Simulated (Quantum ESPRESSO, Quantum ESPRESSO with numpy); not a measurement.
## GaN: gap against V/V0, fitted and tested on a withheld row

System: GaN, 1 Ga and 1 N in the cell, space group Fm-3m. Cell as run: a = 2.958, b = 2.958, c = 2.958 Å, angles 60.0, 60.0, 60.0°, 2 atoms. From the study “GaN: band edges against volume”.

Method: DFT LDA, scalar-relativistic, plane waves, GBRV ultrasoft pseudopotentials (Quantum ESPRESSO 7.5). Settings shared by all rows: cutoff 45 Ry, 12×12×12 k-mesh, Gaussian occupations. A parabola through the 5 volumes nearest rest with the conduction minimum at X gives dE_g/dlnV = -6.44 eV at V/V0 = 1, and the pressures give a bulk modulus of 252 GPa there, so the gap moves by 26 meV/GPa. Semilocal functionals usually give gaps that are too small, and light masses that are too light along with them. Spin–orbit coupling is left out, which can shift and split bands of the heavier elements.

Symmetry fixes shape and sites; hole masses are thermal values and scatter by a few per cent.

Computed values, one withheld:

| V/V0 | gap (eV) |
| --- | --- |
| 0.88 | 1.440 |
| 0.91 | ? |
| 0.94 | 0.976 |
| 0.96 | 0.834 |
| 0.98 | 0.697 |
| 1 | 0.566 |
| 1.02 | 0.440 |
| 1.04 | 0.318 |
| 1.06 | 0.201 |

**Question.** Choose a law, fit it, and give the withheld gap (V/V0 = 0.91).

**Law.** While the same band edges bound the gap, it moves smoothly with the deformation; a parabola in u = ln(V/0.98) holds the slope and its change. In symbols, E_g = c0 + c1 u + c2 u², with gap in eV.

**Fit.** Least squares on 8 rows gives c0 = 0.69723, c1 = -6.56545 and c2 = 3.11039.

| V/V0 | u | computed | fit | computed − fit |
| --- | --- | --- | --- | --- |
| 0.88 | -0.10763 | 1.440 | 1.4399 | 0.0001 |
| 0.94 | -0.041673 | 0.976 | 0.9762 | -0.0002 |
| 0.96 | -0.020619 | 0.834 | 0.8339 | 0.0001 |
| 0.98 | 0 | 0.697 | 0.6972 | -0.0002 |
| 1 | 0.020203 | 0.566 | 0.5659 | 0.0001 |
| 1.02 | 0.040005 | 0.440 | 0.4396 | 0.0004 |
| 1.04 | 0.059423 | 0.318 | 0.3181 | -0.0001 |
| 1.06 | 0.078472 | 0.201 | 0.2012 | -0.0002 |

The slope at u = 0 is -6.57 eV per unit of ln V, the volume deformation potential of the gap.

**Prediction.** At V/V0 = 0.91, u = -0.074108, so the law predicts 1.2009 eV. The computed value is 1.201 eV, within one unit of its last digit of the prediction. The row lies between fitted rows, so this is an interpolation. The miss is of the size of the rounding of the printed values.

Wall times in the study that this comes from, which may hold more runs than are used here (Quantum ESPRESSO's pw.x, LDA, GaN, 2 atoms, cutoff 45 Ry), all on 4 MPI ranks of Arm Neoverse V2, shared host:

| run | k-mesh | dense mesh | runs | wall time |
| --- | --- | --- | --- | --- |
| SCF | 8×8×8 | – | 1 | 2.1 s |
| cell relaxation | 12×12×12 | – | 1 | 15 s |
| SCF | 12×12×12 | – | 10 | 3.3 to 3.9 s each |
| states at fixed density | 16×16×16 | 16×16×16 | 9 | 4.9 to 5.4 s each |
| bands at fixed density | – | – | 30 | 1.4 to 3.9 s each |

Each time is that of one step. Some steps read the files of earlier runs, which need not all be listed here.

[Hosts, paths, dates, database ids (printed as entryN), source tags and the programs' standing remarks are cut or masked in the printed files.]
